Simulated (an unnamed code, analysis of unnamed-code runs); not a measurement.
# Charge state −1 of NV in C (Fd-3m)

How does the lattice of C (Fd-3m) respond to NV at charge −1, and which states lie at the filling edge? The model is a cell of 216 host atoms with 1 site emptied and 1 N put on a site of the host.

Program: the unnamed code. Level of theory: plane-wave PAW DFT, PBE; relaxation and single points of a defect supercell at fixed charge in a uniform background. Results are calculated unless marked as measured.

## 1. Starting point

The cell holds 215 atoms: 214 C and 1 N. Its edges and angles: a = 10.715 Å, b = 10.715 Å, c = 10.715 Å, α = 90.0°, β = 90.0°, γ = 90.0°. It derives from C (space group Fd-3m). Nearest the centre at fractional (0.417, 0.417, 0.417): C106 at 1.55 Å, C107 at 1.55 Å, C108 at 1.55 Å, N105 at 1.55 Å, C109 at 2.53 Å, C110 at 2.53 Å, C111 at 2.53 Å, C40 at 2.53 Å. The cell carries charge −1.

The host's dielectric constants go in as inputs: 5.85 for the electrons alone, 5.85 with the ions, from a response run on this crystal (DFPT, PBE) at that run's own cell.

The cell's shortest repeat is 10.7 Å.

The total moment is held at 2 μB.

## 2. Relaxation, PBE

Each atom starts 0.05 Å or so off its site in a random direction: a symmetric start keeps its symmetry, and would miss off-centre moves and Jahn–Teller distortions. Forces are taken at the zone centre alone. The cell holds 1 electron more than the neutral one, with a uniform background that keeps it neutral on the whole. The moment is locked at 2 μB to get this spin state; other moments, where tried, are runs of their own.

The input, qm1_M2.relax_smeared/input.yaml:

```yaml
crystal:
  lattice:
    - [3.57156236, 0.0, 0.0]
    - [0.0, 3.57156236, 0.0]
    - [0.0, 0.0, 3.57156236]
  atoms:
    - { symbol: C, position: [0.0, 0.0, 0.0] }
    - { symbol: C, position: [0.0, 0.5, 0.5] }
    - { symbol: C, position: [0.5, 0.0, 0.5] }
    - { symbol: C, position: [0.5, 0.5, 0.0] }
    - { symbol: C, position: [0.25, 0.25, 0.25] }
    - { symbol: C, position: [0.25, 0.75, 0.75] }
    - { symbol: C, position: [0.75, 0.25, 0.75] }
    - { symbol: C, position: [0.75, 0.75, 0.25] }
  supercell: [3, 3, 3]
  defects: [{ vacancy: 108 }, { substitution: { at: 104, symbol: "N" } }]
total_charge: -1
basis:
  ecutwfc: 420
  xc_grid: 2
hamiltonian:
  xc: pbe
kpoints:
  mp_grid: { grid: [1, 1, 1] }
magnetization:
  spin_polarized: true
  initial_magnetization: 2
  spin_locking: { lock_magnetization: hard }
scf:
  occupations: { method: fermi_dirac, width: 0.01 }
  max_iter: 60
output:
  forces: true
  charged_corrections:
    epsilon: 5.85
    static_epsilon: 5.85
    defect_position: [0.416667, 0.416667, 0.416667]
relax:
  f_tol: 0.01
  max_steps: 80
  random_displacement: { amplitude: 0.05, seed: 7 }
checkpoint:
  write: "../qm1_M2.relax_smeared.run"
  compress: false
  write_wavefunctions: true
  write_every: 100000
```

Launch:

```
dft run input.yaml --threads 4 --pin off --max-ram 18841MiB --backend cpu --events-out ev --progress --plain --runs-dir out
```

Numbers of over 12 decimals in the logs are rounded to 6 here.

Log:

```text
[... repeated set-up lines and file paths are left out, and long positions are rounded to six places ...]
Engine: dft, aarch64-unknown-linux-gnu
Pseudopotentials: kind: paw
Pseudopotential: C, paw, valence charge 4, recommended cutoff 420 eV (normal), C.paw
Pseudopotential: N, paw, valence charge 5, recommended cutoff 420 eV (normal), N.paw
Functional definition: PBE
  parameter kappa = 0.804
  parameter beta = 0.066725
  exchange = pbe_x(kappa = kappa, mu = beta*pi^2/3)
  correlation = pbe_c(beta = beta)
Crystal: 215 atoms, lattice volume = 1230.094 Å³
Basis set: ecut = 420 eV, 23871 PW (Γ), exchange–correlation on 144×144×144 points (8 copies of the dense FFT grid, shifted against one another)
Bands: 647, of which v1, the nominal top of the filled ones, is band 431 counted from 1 (430 counted from 0)
Symmetry: 1 space group operations
k-points: 1
Non-local potential: C, projectors of the file, l = 0: 2, l = 1: 2, l = 2: 1
Non-local potential: N, projectors of the file, l = 0: 2, l = 1: 2, l = 2: 1
PAW form: soft (Blöchl's): semilocal exchange-correlation on the pseudo side does not see the compensation charge
PAW one-centre angular grid: C, 110 points (default); XC on 64 Gauss nodes
PAW one-centre angular grid: N, 110 points (default); XC on 64 Gauss nodes
Initial density: superposition of atomic densities (chi_scale 0.1, normalization cell, long waves kept (reshape's long-wave potential 0.20 eV rms))
Starting moments: Σ|m| = 2 μB on 215 of 215 sites
Initial wavefunctions: pseudopotential atomic-orbital guess
Functional: x = pbe(κ = 0.804, μ = 0.219515), c = pbe(β = 0.066725)
SCF iter   1: F=—  HF=-54076.359593 eV  |F-HF|=—  |Δ(HF+E_count)|=         —  Δρ=7.07e-2 (↑7.07e-2 ↓7.03e-2)  dr2=1.74e2  dr2_m=6.44e-1  M=2.000 μB ∫|m|=2.006 μB  β_m=0.30  ethr=3.10e-3  ⟨swp⟩=5.0  Hψ=5262  notcnv=0  defer=226
preconditioner: auto → Resta (q_TF=auto, 2.571 Å⁻¹)  ε∞=4.4  [insulator: Δε(μ)=0.656 eV  Ē_g=16.954 eV  σ=0.010 eV  W_gap=1.00  n_scr=364 (ndim 8)  ℏωp=31.1 eV  f_vac=0.000  D(μ)=0.00/eV (n_scr^D=0)  ε∞_Penn≈4.4]
spin=Collinear: Resta preconditioning applied to the charge; magnetization (m = ρ↑ − ρ↓) channel mixes plain (no charge-response kernel on spin).
SCF iter   2: F=—  HF=-54050.689137 eV  |F-HF|=—  |Δ(HF+E_count)|=    2.57e1  Δρ=5.15e-2 (↑5.15e-2 ↓5.13e-2)  dr2=9.36e1  dr2_m=3.53e-1  M=2.000 μB ∫|m|=2.018 μB  β_m=0.65  ethr=3.10e-3  ⟨swp⟩=3.0  Hψ=2366  notcnv=0  defer=418
SCF iter   3: F=—  HF=-54021.064945 eV  |F-HF|=—  |Δ(HF+E_count)|=    2.96e1  Δρ=4.26e-3 (↑4.16e-3 ↓4.26e-3)  dr2=4.39e-1  dr2_m=2.45e-3  M=2.000 μB ∫|m|=2.245 μB  β_m=0.75  ethr=3.10e-3  ⟨swp⟩=3.0  Hψ=1764  notcnv=0  defer=418
SCF iter   4: F=—  HF=-54021.520141 eV  |F-HF|=—  |Δ(HF+E_count)|=   4.55e-1  Δρ=1.72e-3 (↑1.65e-3 ↓1.72e-3)  dr2=8.12e-2  dr2_m=3.54e-4  M=2.000 μB ∫|m|=2.192 μB  β_m=0.80  ethr=5.09e-5  ⟨swp⟩=3.0  Hψ=2355  notcnv=0  defer=418
SCF iter   5: F=—  HF=-54021.583087 eV  |F-HF|=—  |Δ(HF+E_count)|=   6.29e-2  Δρ=4.26e-4 (↑4.06e-4 ↓4.26e-4)  dr2=6.06e-3  dr2_m=3.35e-5  M=2.000 μB ∫|m|=2.200 μB  β_m=0.77  ethr=9.42e-6  ⟨swp⟩=3.0  Hψ=1769  notcnv=0  defer=418
SCF iter   6: F=—  HF=-54021.586226 eV  |F-HF|=—  |Δ(HF+E_count)|=   3.14e-3  Δρ=9.26e-5 (↑9.26e-5 ↓8.93e-5)  dr2=2.58e-4  dr2_m=2.78e-6  M=2.000 μB ∫|m|=2.204 μB  β_m=0.76  ethr=7.03e-7  ⟨swp⟩=3.0  Hψ=1754  notcnv=0  defer=418
SCF iter   7: F=—  HF=-54021.588465 eV  |F-HF|=—  |Δ(HF+E_count)|=   2.24e-3  Δρ=3.24e-5 (↑2.99e-5 ↓3.24e-5)  dr2=2.08e-5  dr2_m=5.88e-7  M=2.000 μB ∫|m|=2.205 μB  β_m=0.83  ethr=2.99e-8  ⟨swp⟩=3.0  Hψ=1740  notcnv=0  defer=418
SCF iter   8: F=-54021.588502 eV  HF=-54021.588502 eV  |F-HF|=2.17e-7  |Δ(HF+E_count)|=   3.77e-5  Δρ=8.01e-6 (↑7.31e-6 ↓8.01e-6)  dr2=2.08e-6  dr2_m=4.41e-8  M=2.000 μB ∫|m|=2.206 μB  ethr=2.90e-10  ⟨swp⟩=4.5  Hψ=3129  notcnv=0
SCF 1 converged in 8 iterations: F = -54021.588502 eV  dr2 = 2.08e-6
  greatest PAW one-centre occupation: 0.795 electrons in one spin orbital (limit 2), on the N atom at site 104 (counted from 0), in its partial waves of l = 0
relax step   1: F+E_penalty+E_count = -54021.58850219 eV  Δ(F+E_penalty+E_count) = +0.000e0 eV  max|allowed force component| = 3.578e0 eV/Å  Δτ_max = 0.0000 Å  (8 SCF iters, dr2 threshold 2.50e-6 eV, accepted)
[... the SCF cycles and remarks between the steps are left out from here to the last step ...]
relax step   2: F+E_penalty+E_count = -54031.73805422 eV  Δ(F+E_penalty+E_count) = -1.015e1 eV  max|allowed force component| = 1.965e0 eV/Å  Δτ_max = 0.1101 Å  (6 SCF iters, dr2 threshold 1.00e-4 eV, accepted)
relax step   3: F+E_penalty+E_count = -54034.23909737 eV  Δ(F+E_penalty+E_count) = -2.501e0 eV  max|allowed force component| = 1.103e0 eV/Å  Δτ_max = 0.0809 Å  (5 SCF iters, dr2 threshold 1.00e-4 eV, accepted)
relax step   4: F+E_penalty+E_count = -54034.30229913 eV  Δ(F+E_penalty+E_count) = -6.320e-2 eV  max|allowed force component| = 5.432e-2 eV/Å  Δτ_max = 0.0308 Å  (4 SCF iters, dr2 threshold 1.00e-4 eV, accepted)
relax step   5: F+E_penalty+E_count = -54034.30230435 eV  Δ(F+E_penalty+E_count) = -5.223e-6 eV  max|allowed force component| = 5.382e-2 eV/Å  Δτ_max = 0.0000 Å  (4 SCF iters, accepted)
relax step   6: F+E_penalty+E_count = -54034.30298157 eV  Δ(F+E_penalty+E_count) = -6.772e-4 eV  max|allowed force component| = 1.274e-2 eV/Å  Δτ_max = 0.0023 Å  (5 SCF iters, dr2 threshold 1.81e-7 eV, accepted)
SCF iter   1: F=—  HF=-54034.300989 eV  |F-HF|=—  |Δ(HF+E_count)|=         —  Δρ=3.18e-5 (↑3.17e-5 ↓3.18e-5)  dr2=2.61e-5  dr2_m=3.26e-7  M=2.000 μB ∫|m|=2.245 μB  β_m=0.30  ethr=3.44e-8  ⟨swp⟩=4.0  Hψ=2966  notcnv=0  defer=418
SCF iter   2: F=—  HF=-54034.303029 eV  |F-HF|=—  |Δ(HF+E_count)|=   2.04e-3  Δρ=2.22e-5 (↑2.21e-5 ↓2.22e-5)  dr2=1.17e-5  dr2_m=1.80e-7  M=2.000 μB ∫|m|=2.245 μB  β_m=0.61  ethr=3.02e-9  ⟨swp⟩=2.0  Hψ=1504  notcnv=0  defer=418
SCF iter   3: F=—  HF=-54034.303026 eV  |F-HF|=—  |Δ(HF+E_count)|=   2.94e-6  Δρ=2.71e-6 (↑2.66e-6 ↓2.71e-6)  dr2=1.77e-7  dr2_m=4.30e-9  M=2.000 μB ∫|m|=2.245 μB  β_m=0.62  ethr=1.36e-9  ⟨swp⟩=2.0  Hψ=1654  notcnv=0  defer=418
SCF iter   4: F=-54034.303026 eV  HF=-54034.303026 eV  |F-HF|=2.29e-9  |Δ(HF+E_count)|=   1.44e-8  Δρ=7.17e-7 (↑6.88e-7 ↓7.17e-7)  dr2=1.01e-8  dr2_m=3.78e-10  M=2.000 μB ∫|m|=2.245 μB  ethr=1.16e-11  ⟨swp⟩=4.0  Hψ=3038  notcnv=0
SCF 7 converged in 4 iterations: F = -54034.303026 eV  dr2 = 1.01e-8
relax step   7: F+E_penalty+E_count = -54034.30302602 eV  Δ(F+E_penalty+E_count) = -4.445e-5 eV  max|allowed force component| = 2.746e-3 eV/Å  Δτ_max = 0.0006 Å  (4 SCF iters, accepted)
NSCF: frozen V_eff on 1 k-points
the band table was solved once a step of the walk had ended and its energy, with any forces and stress, was formed, with the checks that follow a solve (5385 applications of the Hamiltonian). They found nothing against the state; [...]
SCF converged after 4 iterations
Magnetization: 2.0000 μB (432.0000 up, 430.0000 down)
Absolute magnetization: 2.2454 μB (∫|ρ↑−ρ↓|, with the PAW one-centre terms)
Spin contamination: 0.0082 ħ² per cell (⟨S²⟩ above its minimum at these occupations)
Per-site moments (μB) at R_I (Å): [(0.000159135, 0.637091), (6.56297012541034e-6, 0.636072), (6.549843799657704e-6, 0.636067), [... 212 left out ...]
Free energy (F): -54034.303026 eV
Harris-Foulkes:  -54034.303026 eV  (|F-HF|=2.29e-9)
Internal energy: -54034.303026 eV  (E = F + TS)
E sigma→0 (E₀):  -54034.303026 eV
Fermi energy:    15.599506 (↑ 16.131964, ↓ 15.274354) eV
--- Per-component energies (eV) ---
  E_band       = 3633.811845
  E_kinetic    = 19878.131070
  E_local      = -13537.078012  (includes V_loc(G=0)·N_el)
  E_nonlocal   = 5748.444967
  E_hartree    = 3004.557857
  E_xc         = -10486.609191
  E_vxc        = -13020.327223  (∫ρ·V_xc dr)
  E_paw        = -21360.353751  (= ΣΔE_a)
  E_vpaw       = -1444.477398  (= ΣTr[D̂ρ^β])
  E_aug_tail   = 0.002038  (compensation charges beyond the density's cutoff)
  E_ewald      = -37281.398004
  E_smearing   = -0.000000  (= −TS)
  E_closure    = -0.000000  (closes the sum)
  E_deformation_potential = -21.368764  (in the stress; not in F)
  Σ components = -54034.303026   (vs F -54034.303026, Δ=0.00e0)
--- Forces (eV/Å), atoms counted from 1 ---
  atom   1  C      0.00004485     0.00009865     0.00010043
  atom   2  C      0.00089468     0.00006776    -0.00011148
  [... 36 atoms left out ...]
  atom  39  C     -0.00081434     0.00064855     0.00015857
  atom  40  C      0.00024503    -0.00090667     0.00009712
  [... 45 atoms left out ...]
  atom  86  C      0.00038482    -0.00061818    -0.00098993
  [... 18 atoms left out ...]
  atom 105  N     -0.00041288     0.00172136     0.00107684
  atom 106  C     -0.00132275     0.00100151     0.00141756
  atom 107  C      0.00135612    -0.00162648     0.00148565
  atom 108  C      0.00179224     0.00180664    -0.00183123
  atom 109  C      0.00011282    -0.00083329    -0.00081337
  atom 110  C     -0.00100510     0.00067135    -0.00148273
  atom 111  C     -0.00054491    -0.00073382     0.00066003
  [... 104 atoms left out ...]
  max |Σ_I F_I| component: 2.27e-5 eV/Å
--- Charged-cell corrections in eV (Makov–Payne, q = -1.000 e, ε = 5.850) ---
  F (periodic)     = -54034.303026  (uncorrected; the corrections below are reported, never added to it)
  E_corr1          = +0.325905  (monopole, q²α_M/2εL)
  F Makov-Payne    = -54033.977121  (F + E_corr1; no measured alignment; for a localised charge, not one spread in a band: unchecked)
  no potential alignment in this run, which stands beside a crystal: run the host's input off dft write-host-input, and read the two finished runs by dft place-levels (neither reads a slab, a wire or a sheet, whose cell leaves a vacuum)
--- Band table (eV) ---
  k-point 0 ↑: bands = ["-8.3237", "-7.4996", "-7.3159", "-7.3159", [... 639 left out ...] "23.7744", "23.7831", "23.7832", "23.8002"]
  k-point 0 ↓: bands = ["-8.3186", "-7.4965", "-7.3133", "-7.3133", [... 639 left out ...] "23.7776", "23.7874", "23.7874", "23.8031"]
--- Relaxed structure (7 steps of the walk, 7 accepted, 0 SCFs on fresh bases) ---
  F+E_penalty+E_count = -54034.30302602 eV   max|allowed force component| = 2.746e-3 eV/Å
  atoms:
    - { symbol: C, position: [5.2297203198424616e-5, 4.47093439399615e-5, -7.05922885841605e-5] }
    - { symbol: C, position: [-0.000330, 0.166564, 0.166449] }
    [... 36 atoms left out ...]
    - { symbol: C, position: [0.252080, 0.417894, 0.582047] }
    - { symbol: C, position: [0.252075, 0.582167, 0.417780] }
    [... 45 atoms left out ...]
    - { symbol: C, position: [0.417901, 0.252069, 0.582052] }
    [... 18 atoms left out ...]
    - { symbol: N, position: [0.325592, 0.325579, 0.325465] }
    - { symbol: C, position: [0.329875, 0.506289, 0.506171] }
    - { symbol: C, position: [0.506293, 0.329868, 0.506174] }
    - { symbol: C, position: [0.506292, 0.506284, 0.329755] }
    - { symbol: C, position: [0.416391, 0.583363, 0.583247] }
    - { symbol: C, position: [0.583370, 0.416382, 0.583250] }
    - { symbol: C, position: [0.583369, 0.583361, 0.416268] }
    [... 104 atoms left out ...]
```

Wall time 4 min (4 threads of Arm Neoverse V2, shared host); peak memory 4.6 GiB; 15 min of CPU time.

Relaxation path:

| step | energy less that of the first step (eV) | largest force component (eV/Å) |
| --- | --- | --- |
| 1 | 0.0000 | 3.5785 |
| 2 | -10.1496 | 1.9652 |
| 3 | -12.6506 | 1.1030 |
| 4 | -12.7138 | 0.0543 |
| 5 | -12.7138 | 0.0538 |
| 6 | -12.7145 | 0.0127 |
| 7 | -12.7145 | 0.0027 |

The atoms that moved most (Å, from the sites as typed, ahead of the random displacement, the mean shift of all atoms taken out):

| atom | dx | dy | dz | length |
| --- | --- | --- | --- | --- |
| N105 | -0.085 | -0.085 | -0.085 | 0.147 |
| C106 | -0.039 | 0.065 | 0.065 | 0.100 |
| C107 | 0.065 | -0.039 | 0.065 | 0.100 |
| C108 | 0.065 | 0.065 | -0.039 | 0.100 |
| C31 | 0.001 | -0.044 | 0.001 | 0.044 |
| C16 | 0.001 | 0.001 | -0.044 | 0.044 |
| C78 | -0.044 | 0.001 | 0.001 | 0.044 |
| C88 | -0.014 | 0.020 | 0.011 | 0.027 |

The largest force component ends at 0.0027 eV/Å, within the tolerance of 0.01 eV/Å. The energy fell by 12.71 eV, counted from the randomly displaced start.

Neighbours of the ideal centre at the end:

```
atom  distance (Å)
C106         1.645
C107         1.645
C108         1.647
N105         1.691
 C39         2.500
 C86         2.500
 C40         2.501
 C88         2.501
C102         2.502
C103         2.502
 C16         2.521
 C31         2.522
 C78         2.522
C109         2.525
C110         2.525
C111         2.526
```

(Part 1 of 2 ends here.)

[Logs are printed without paths, hosts, clocks, repeated set-up lines and the standing remarks that a program may print on its own settings, such as how far it seeks lower states.]

[Hosts, paths, dates, database ids (printed as entryN), source tags and the programs' standing remarks are cut or masked in the printed files.]

[A defect's name tells the site on which it was built; relaxed atoms can leave that site.]

[For some hosts the program warned that the k-mesh of the response run may be too coarse for force constants and the static dielectric constant; such warnings are not shown here.]
